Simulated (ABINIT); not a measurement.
# Rb (Im-3m): electron-phonon coupling, part 5 of 5

How strong is the electron-phonon coupling in Rb (Im-3m)?

ABINIT 10.8.3; DFT LDA, scalar-relativistic, plane waves, PseudoDojo norm-conserving pseudopotentials.

So far, electron-phonon coupling constant: step 10 (coupling on the Fermi surface) 0.179. Also logarithmic mean frequency weighted by the coupling (K): step 10 32.5. The relaxed cell has a = 5.379 Å (conventional setting).

The database entry behind the starting cell lists a temperature near 78 K, so it need not match the best structure at ambient conditions.

## (11) Coupling on the Fermi surface

The same sum with Gaussians of 0.14 eV shows how far λ hangs on the way of summing.

eph.abi

```
# electron-phonon driver
optdriver 7
eph_task 1
getwfk_filepath "nscfo_WFK"
getddb_filepath "all_DDB"
getdvdb_filepath "all_DVDB"
ddb_ngqpt 4 4 4
eph_intmeth 1
eph_fsmear 0.005
eph_fsewin 0.15
symdynmat 0
dipdip 0
dipquad 0
quadquad 0
ph_ngqpt 12 12 12
ph_nqshift 1
ph_qshift 0.0 0.0 0.0
ph_intmeth 1
ph_smear 3.0 meV
ph_ndivsm 8
ph_nqpath 6
ph_qpath 
    0.0 0.0 0.0
    0.5 -0.5 0.5
    0.0 0.0 0.5
    0.0 0.0 0.0
    0.25 0.25 0.25
    0.5 -0.5 0.5
prtphdos 0

# basis, mesh and filling
ecut 17.0
ngkpt 16 16 16
nshiftk 1
shiftk 0.0 0.0 0.0
istwfk *1
occopt 7
tsmear 0.01
nband 10
nstep 100
diemac 1000000.0
prtebands 0
prtgsr 0

# cell and atoms
acell 3*1.0 Angstrom
rprim 
    -2.689299662 2.689299662 2.689299662
    2.689299662 -2.689299662 2.689299662
    2.689299662 2.689299662 -2.689299662
ntypat 1
znucl 37
natom 1
typat 1
xred 
    0.0 0.0 0.0
pp_dirpath "./pseudo"
pseudos "Rb.upf"
```

Run with:

```console
$ OMP_NUM_THREADS=1 mpirun -n 4 abinit eph.abi > eph.log
```

eph.abo, the main output file:

```text
[banners, grids, parts of the stress and lines that vanish by symmetry left out]
- input  file    -> eph.abi
- output file    -> eph.abo
- root for input  files -> ephi
- root for output files -> epho

 Symmetries : space group Im -3 m (#229); Bravais cI (body-center cubic)
================================================================================
 Values of the parameters that define the memory need of the present run
     intxc =       0    ionmov =       0      iscf =       7    lmnmax =       6
     lnmax =       6     mgfft =      36  mpssoang =       3    mqgrid =    3001
     natom =       1  nloc_mem =       1    nspden =       1   nspinor =       1
    nsppol =       1      nsym =      48    n1xccc =    2501    ntypat =       1
    occopt =       7   xclevel =       1
-    mband =          10        mffmem =           1         mkmem =          37
       mpw =        1779          nfft =       46656          nkpt =         145
================================================================================
================================================================================

--------------------------------------------------------------------------------
------------- Echo of variables that govern the present computation ------------
--------------------------------------------------------------------------------
-
- outvars: echo of selected default values
-   iomode0 =  0 , fftalg0 =312 , wfoptalg0 =  0
-
- outvars: echo of global parameters not present in the input file
-  max_nthreads =    1
-
 -outvars: echo values of preprocessed input variables --------
            acell      1.8897261259E+00  1.8897261259E+00  1.8897261259E+00 Bohr
              amu      8.54678000E+01
        ddb_ngqpt        4    4    4
           dipdip           0
          dipquad           0
             ecut      1.70000000E+01 Hartree
       eph_fsewin      1.50000000E-01 Hartree
       eph_fsmear      5.00000000E-03 Hartree
      eph_intmeth           1
-          fftalg         312
           istwfk        1    0    0    0    0    0    0    0    1    0
                         0    0    0    0    0    0    0    0    0    0
                         0    0    0    0    0    0    0    0    0    0
                         0    0    0    0    0    0    0    0    0    0
                         0    0    0    0    0    0    0    0    0    0
                       outvar_i_n : Printing only first  50 k-points.
              ixc       -1012
              kpt      0.00000000E+00  0.00000000E+00  0.00000000E+00
                       6.25000000E-02  0.00000000E+00  0.00000000E+00
                       1.25000000E-01  0.00000000E+00  0.00000000E+00
                       1.87500000E-01  0.00000000E+00  0.00000000E+00
                       [...]
                       outvar_i_n : Printing only first  50 k-points.
         kptrlatt       16    0    0      0   16    0      0    0   16
          kptrlen      1.40837619E+02
P           mkmem          37
            natom           1
            nband          10
            ngfft          36      36      36
             nkpt         145
            nstep         100
             nsym          48
           ntypat           1
              occ      2.000000  2.000000  2.000000  2.000000  1.000000  0.000000
                       0.000000  0.000000  0.000000  0.000000
                       2.000000  2.000000  2.000000  2.000000  1.000000  0.000000
                       0.000000  0.000000  0.000000  0.000000
                       [...]
                       prtocc : prtvol=0, do not print more k-points.
           occopt           7
        optdriver           7
       ph_intmeth        1
        ph_ndivsm           8
         ph_ngqpt       12   12   12
        ph_nqpath           6
         ph_smear      1.10247967E-04 Hartree
        prtebands           0
           prtgsr           0
         prtphdos           0
         quadquad           0
            rprim     -2.6892996620E+00  2.6892996620E+00  2.6892996620E+00
                       2.6892996620E+00 -2.6892996620E+00  2.6892996620E+00
                       2.6892996620E+00  2.6892996620E+00 -2.6892996620E+00
          spgroup         229
        symdynmat        0
           symrel      1  0  0   0  1  0   0  0  1      -1  0  0   0 -1  0   0  0 -1
                      -1 -1 -1   0  0  1   0  1  0       1  1  1   0  0 -1   0 -1  0
                       0  1  0   1  0  0  -1 -1 -1       0 -1  0  -1  0  0   1  1  1
                       0  0  1  -1 -1 -1   1  0  0       0  0 -1   1  1  1  -1  0  0
                       [...]
            typat      1
              wtk        0.00024    0.00293    0.00293    0.00293    0.00293    0.00293
                         0.00293    0.00293    0.00146    0.00586    0.01172    0.01172
                         0.01172    0.01172    0.01172    0.01172    0.00586    0.01172
                         0.01172    0.01172    0.01172    0.00586    0.00586    0.01172
                       [...]
                       outvars : Printing only first  50 k-points.
            znucl       37.00000

================================================================================

 chkinp: Checking input parameters for consistency.

================================================================================
== DATASET  1 ==================================================================
-   mpi_nproc: 4, omp_nthreads: 1 (-1 if OMP is not activated)

--- !DatasetInfo
iteration_state: {dtset: 1, }
dimensions: {natom: 1, nkpt: 145, mband: 10, nsppol: 1, nspinor: 1, nspden: 1, mpw: 1779, }
cutoff_energies: {ecut:  17.0, pawecutdg:  -1.0, }
electrons: {nelect:   9.00000000E+00, charge:   0.00000000E+00, occopt:   7.00000000E+00, tsmear:   1.00000000E-02, }
meta: {optdriver: 7, eph_task: 1, }
...

 mkfilename: getwfk from: nscfo_WFK

 mkfilename: getddb from: all_DDB

 mkfilename: getdvdb from: all_DVDB

- Reading GS states from WFK file: nscfo_WFK
- Reading DDB from file: all_DDB
- Reading DVDB from file: all_DVDB

  ==== Info on the Cryst% object ====
 Real(R)+Recip(G) space primitive vectors, cartesian coordinates (Bohr,Bohr^-1):
 R(1)= -5.0820398  5.0820398  5.0820398  G(1)=  0.0000000  0.0983857  0.0983857
 R(2)=  5.0820398 -5.0820398  5.0820398  G(2)=  0.0983857  0.0000000  0.0983857
 R(3)=  5.0820398  5.0820398 -5.0820398  G(3)=  0.0983857  0.0983857  0.0000000
 Unit cell volume ucvol=  5.2501799E+02 bohr^3
 Angles (23,13,12)=  1.09471221E+02  1.09471221E+02  1.09471221E+02 degrees
 Time-reversal symmetry is present
 Reduced atomic positions [iatom, xred, symbol]:
    1)    0.0000000  0.0000000  0.0000000  Rb

 DDB file with 8 blocks has been read.
- Cannot find dielectric tensor and Born effective charges in DDB file: all_DDB
 Values initialized with zeros.
- Cannot find quadrupole tensor in DDB file: all_DDB
 Values initialized with zeros.
       Homogeneous q point set in the B.Z.
 Grid q points  :       64
  1)   0.00000000E+00  0.00000000E+00  0.00000000E+00
  2)   2.50000000E-01  0.00000000E+00  0.00000000E+00
  3)   5.00000000E-01  0.00000000E+00  0.00000000E+00
  4)  -2.50000000E-01  0.00000000E+00  0.00000000E+00
  5)   0.00000000E+00  2.50000000E-01  0.00000000E+00
  6)   2.50000000E-01  2.50000000E-01  0.00000000E+00
  7)   5.00000000E-01  2.50000000E-01  0.00000000E+00
  8)  -2.50000000E-01  2.50000000E-01  0.00000000E+00
  9)   0.00000000E+00  5.00000000E-01  0.00000000E+00
 10)   2.50000000E-01  5.00000000E-01  0.00000000E+00
 11)   5.00000000E-01  5.00000000E-01  0.00000000E+00
 12)  -2.50000000E-01  5.00000000E-01  0.00000000E+00
 13)   0.00000000E+00 -2.50000000E-01  0.00000000E+00
 14)   2.50000000E-01 -2.50000000E-01  0.00000000E+00
[...]
58)   2.50000000E-01  5.00000000E-01 -2.50000000E-01
 59)   5.00000000E-01  5.00000000E-01 -2.50000000E-01
 60)  -2.50000000E-01  5.00000000E-01 -2.50000000E-01
 61)   0.00000000E+00 -2.50000000E-01 -2.50000000E-01
 62)   2.50000000E-01 -2.50000000E-01 -2.50000000E-01
 63)   5.00000000E-01 -2.50000000E-01 -2.50000000E-01
 64)  -2.50000000E-01 -2.50000000E-01 -2.50000000E-01

 The interatomic forces have been obtained

--- Pseudopotential description ------------------------------------------------
- pspini: atom type   1  psp file is ./pseudo/Rb.upf

   3.09878593E+02                                ecore*ucvol(ha*bohr**3)
--------------------------------------------------------------------------------

 Linear tetrahedron method.
 Mesh step:  10.0 (meV) with npts: 3883
 From emin: -30.9 to emax:   7.9 (eV)
 Number of k-points in the IBZ: 145
 Fermi level:   6.80863756E-01 (eV)
 Total electron DOS at Fermi level in states/eV:   8.98377612E-01
 Total number of electrons at eF:    9.0

- Writing electron DOS to file: epho_EDOS

 ==== Fermi surface info ====
 FS integration done with gaussian method and broadening:  0.1 (meV)
 Total number of k-points in the full mesh: 4096
 For spin: 1
    Number of BZ k-points close to the Fermi surface: 4096 [100.0 %]
    Maximum number of bands crossing the Fermi level: 5
    min band: 5
    Max band: 9

 q-point =    0.000000E+00    0.000000E+00    0.000000E+00
 Mode number    Frequency (Ha)  Linewidth (Ha)  Lambda(q,n)
    1        0.000000E+00    0.000000E+00    0.000000E+00
    2        0.000000E+00    0.000000E+00    0.000000E+00
    3        0.000000E+00    0.000000E+00    0.000000E+00

 q-point =    2.500000E-01    0.000000E+00    0.000000E+00
 Mode number    Frequency (Ha)  Linewidth (Ha)  Lambda(q,n)
    1        2.887188E-05    2.851713E-08    4.454472E-01
    2        1.016325E-04    4.779899E-08    6.025510E-02
    3        1.648863E-04    2.823660E-07    1.352333E-01

 q-point =    5.000000E-01    0.000000E+00    0.000000E+00
 Mode number    Frequency (Ha)  Linewidth (Ha)  Lambda(q,n)
    1        3.967300E-05    6.686275E-08    5.531396E-01
    2        1.447558E-04    8.935998E-08    5.552798E-02
    3        2.410689E-04    2.859105E-07    6.406019E-02

 q-point =    2.500000E-01    2.500000E-01    0.000000E+00
 Mode number    Frequency (Ha)  Linewidth (Ha)  Lambda(q,n)
    1        8.697801E-05    6.686146E-08    1.150794E-01
    2        1.646248E-04    5.293237E-08    2.543146E-02
    3        2.187631E-04    1.815651E-07    4.939974E-02

 q-point =    2.500000E-01    2.500000E-01    2.500000E-01
 Mode number    Frequency (Ha)  Linewidth (Ha)  Lambda(q,n)
[...]
q-point =   -2.500000E-01    2.500000E-01    2.500000E-01
 Mode number    Frequency (Ha)  Linewidth (Ha)  Lambda(q,n)
[...]
3        1.680558E-04    2.248905E-07    1.036823E-01

 q-point =    5.000000E-01    5.000000E-01    2.500000E-01
 Mode number    Frequency (Ha)  Linewidth (Ha)  Lambda(q,n)
    1        1.520117E-04    4.482822E-08    2.526025E-02
    2        1.854842E-04    4.177148E-08    1.580908E-02
    3        2.293591E-04    1.436205E-07    3.554883E-02

 q-point =    5.000000E-01    5.000000E-01    5.000000E-01
 Mode number    Frequency (Ha)  Linewidth (Ha)  Lambda(q,n)
    1        2.191304E-04    5.294522E-08    1.435695E-02
    2        2.191304E-04    5.294522E-08    1.435695E-02
    3        2.191304E-04    5.294921E-08    1.435803E-02

 lambda=   0.2892

== END DATASET(S) ==============================================================
================================================================================

 -outvars: echo values of variables after computation
            acell      1.8897261259E+00  1.8897261259E+00  1.8897261259E+00 Bohr
           etotal      0.0000000000E+00
            fcart      0.0000000000E+00  0.0000000000E+00  0.0000000000E+00
           strten      0.0000000000E+00  0.0000000000E+00  0.0000000000E+00
================================================================================
```

Wall time 69 s (4 MPI ranks of Arm Neoverse V2, shared host).

This step gave:

| Property | Result |
| --- | --- |
| electron-phonon coupling constant | 0.2892 |
| logarithmic mean frequency weighted by the coupling | 22.4 K |

Couplings of single modes at the solved wavevectors; frequencies and widths converted from Hartree. Mode couplings:

```tsv
q (fractions)	mode	frequency (cm⁻¹)	lambda	linewidth (GHz)
0.25 0 0	1	6.3	0.4454	0.19
0.25 0 0	2	22.3	0.0603	0.31
0.25 0 0	3	36.2	0.1352	1.86
0.5 0 0	1	8.7	0.5531	0.44
0.5 0 0	2	31.8	0.0555	0.59
0.5 0 0	3	52.9	0.0641	1.88
0.25 0.25 0	1	19.1	0.1151	0.44
0.25 0.25 0	2	36.1	0.0254	0.35
0.25 0.25 0	3	48	0.0494	1.19
0.25 0.25 0.25	1	39	0.0426	0.68
0.25 0.25 0.25	2	39	0.0426	0.68
0.25 0.25 0.25	3	39	0.0426	0.68
-0.25 0.25 0.25	1	32.7	0.0317	0.36
-0.25 0.25 0.25	2	32.7	0.0317	0.36
-0.25 0.25 0.25	3	36.9	0.1037	1.48
0.5 0.5 0.25	1	33.4	0.0253	0.29
0.5 0.5 0.25	2	40.7	0.0158	0.27
0.5 0.5 0.25	3	50.3	0.0355	0.94
0.5 0.5 0.5	1	48.1	0.0144	0.35
0.5 0.5 0.5	2	48.1	0.0144	0.35
0.5 0.5 0.5	3	48.1	0.0144	0.35
```

ω_log is not in the output file: it is worked out here from the mode couplings with the weights of the stars. The run also writes an interpolated α²F; it is smeared by 3 meV, which distorts soft spectra, and is not used here.

λ sums to 0.29 on the q mesh, where the acoustic modes at Γ count as zero, against 0.18 by tetrahedra; the strongest single coupling, 0.55, is that of mode 1 at q = (0.5 0 0).

## (12) Electron-phonon sums

The same sum with Gaussians of 0.27 eV shows how far λ hangs on the way of summing.

Changes to eph.abi since step 11:

```diff
@@ -8,3 +8,3 @@
 eph_intmeth 1
-eph_fsmear 0.005
+eph_fsmear 0.01
 eph_fsewin 0.15
```

eph.abo, the main output file:

```text
[banners, grids, parts of the stress and lines that vanish by symmetry left out]
- input  file    -> eph.abi
- output file    -> eph.abo
- root for input  files -> ephi
[...]
Symmetries : space group Im -3 m (#229); Bravais cI (body-center cubic)
[...]
mpw =        1779          nfft =       46656          nkpt =         145
[...]
== DATASET  1 ==================================================================
[...]
cutoff_energies: {ecut:  17.0, pawecutdg:  -1.0, }
[...]
Total number of k-points in the full mesh: 4096
[...]
lambda=   0.2542
[...]
fcart      0.0000000000E+00  0.0000000000E+00  0.0000000000E+00
           strten      0.0000000000E+00  0.0000000000E+00  0.0000000000E+00
================================================================================

[key lines of the parts left out:]
Fermi level:   6.80863756E-01 (eV)
```

Elapsed: 70 s, on 4 MPI ranks.

Read from the output:

```
electron-phonon coupling constant                   : 0.2542
logarithmic mean frequency weighted by the coupling : 22.2 K
```

Couplings of single modes at the solved wavevectors; frequencies and widths converted from Hartree. Mode couplings:

```tsv
q (fractions)	mode	frequency (cm⁻¹)	lambda	linewidth (GHz)
0.25 0 0	1	6.3	0.4427	0.19
0.25 0 0	2	22.3	0.0564	0.29
0.25 0 0	3	36.2	0.1102	1.51
0.5 0 0	1	8.7	0.4231	0.34
0.5 0 0	2	31.8	0.0389	0.41
0.5 0 0	3	52.9	0.0547	1.61
0.25 0.25 0	1	19.1	0.0788	0.3
0.25 0.25 0	2	36.1	0.0245	0.34
0.25 0.25 0	3	48	0.0515	1.25
0.25 0.25 0.25	1	39	0.0391	0.62
0.25 0.25 0.25	2	39	0.0391	0.62
0.25 0.25 0.25	3	39	0.0391	0.62
-0.25 0.25 0.25	1	32.7	0.0309	0.35
-0.25 0.25 0.25	2	32.7	0.0309	0.35
-0.25 0.25 0.25	3	36.9	0.0936	1.34
0.5 0.5 0.25	1	33.4	0.0279	0.33
0.5 0.5 0.25	2	40.7	0.0181	0.31
0.5 0.5 0.25	3	50.3	0.0321	0.85
0.5 0.5 0.5	1	48.1	0.0127	0.31
0.5 0.5 0.5	2	48.1	0.0127	0.31
0.5 0.5 0.5	3	48.1	0.0127	0.31
```

ω_log is not in the output file: it is worked out here from the mode couplings with the weights of the stars. The run also writes an interpolated α²F; it is smeared by 3 meV, which distorts soft spectra, and is not used here.

λ sums to 0.25 on the q mesh, where the acoustic modes at Γ count as zero, against 0.18 by tetrahedra; the strongest single coupling, 0.44, is that of mode 1 at q = (0.25 0 0).

## (13) The ways of summing compared

On a dense enough mesh, tetrahedra and narrow Gaussians give the same coupling.

λ by way of summing:

```tsv
Fermi-surface sums	lambda (q mesh)	ω_log (K)	CPU time (s)
tetrahedra	0.1795	32.5	134.4
Gaussian 0.005 Ha	0.2892	22.4	277.4
Gaussian 0.01 Ha	0.2542	22.2	279.7
```

An estimate of Tc was made after this but is left out, as negligible.

On the q mesh λ spans 0.18 to 0.29, so the value hangs on the way of summing and is not settled.

## (14) Summary of results

| Quantity | Value |
| --- | --- |
| space group after relaxation | Im-3m |
| volume per atom | 77.8 Å³ |
| q mesh | 4×4×4 |
| lowest mode on the q mesh (acoustic ones at the zone centre apart) | 5.97 cm⁻¹ |
| zero-point energy per atom | 6.14 meV |
| heat capacity at 300 K | 24.9 J/(mol atoms K) |
| vibrational entropy at 300 K | 73.2 J/(mol atoms K) |
| electron-phonon coupling constant | 0.179 |
| logarithmic mean frequency weighted by the coupling | 32.5 K |
| density of states at the Fermi level | 0.898 states/eV/cell |
| imaginary modes on the q mesh | none |

**Reading.** These meshes don't fix the electron-phonon coupling of Rb (Im-3m): λ on the q mesh runs from 0.18 to 0.29 with the way of summing, weak coupling throughout. Rb (Im-3m) is dynamically stable on the 4×4×4 mesh; its spectrum reaches 53 cm⁻¹. The base run prints -1.0 GPa, mostly the error of a finite basis; the relaxation, with a smoothed and higher cutoff, had brought the cell to rest. These are harmonic frequencies at zero temperature: anharmonic shifts and linewidths and thermal expansion are left out. In a metal the frequencies hang on the k mesh and the smearing, most of all near Kohn anomalies. The relaxed cell is 12 % smaller in volume than the measured one, and all results belong to that cell.

[Host names and launcher messages were left out of these logs when they were recorded.]

[Logs are printed without paths, hosts, clocks, repeated set-up lines and the standing remarks that a program may print on its own settings, such as how far it seeks lower states.]

[Hosts, paths, dates, database ids (printed as entryN), source tags and the programs' standing remarks are cut or masked in the printed files.]
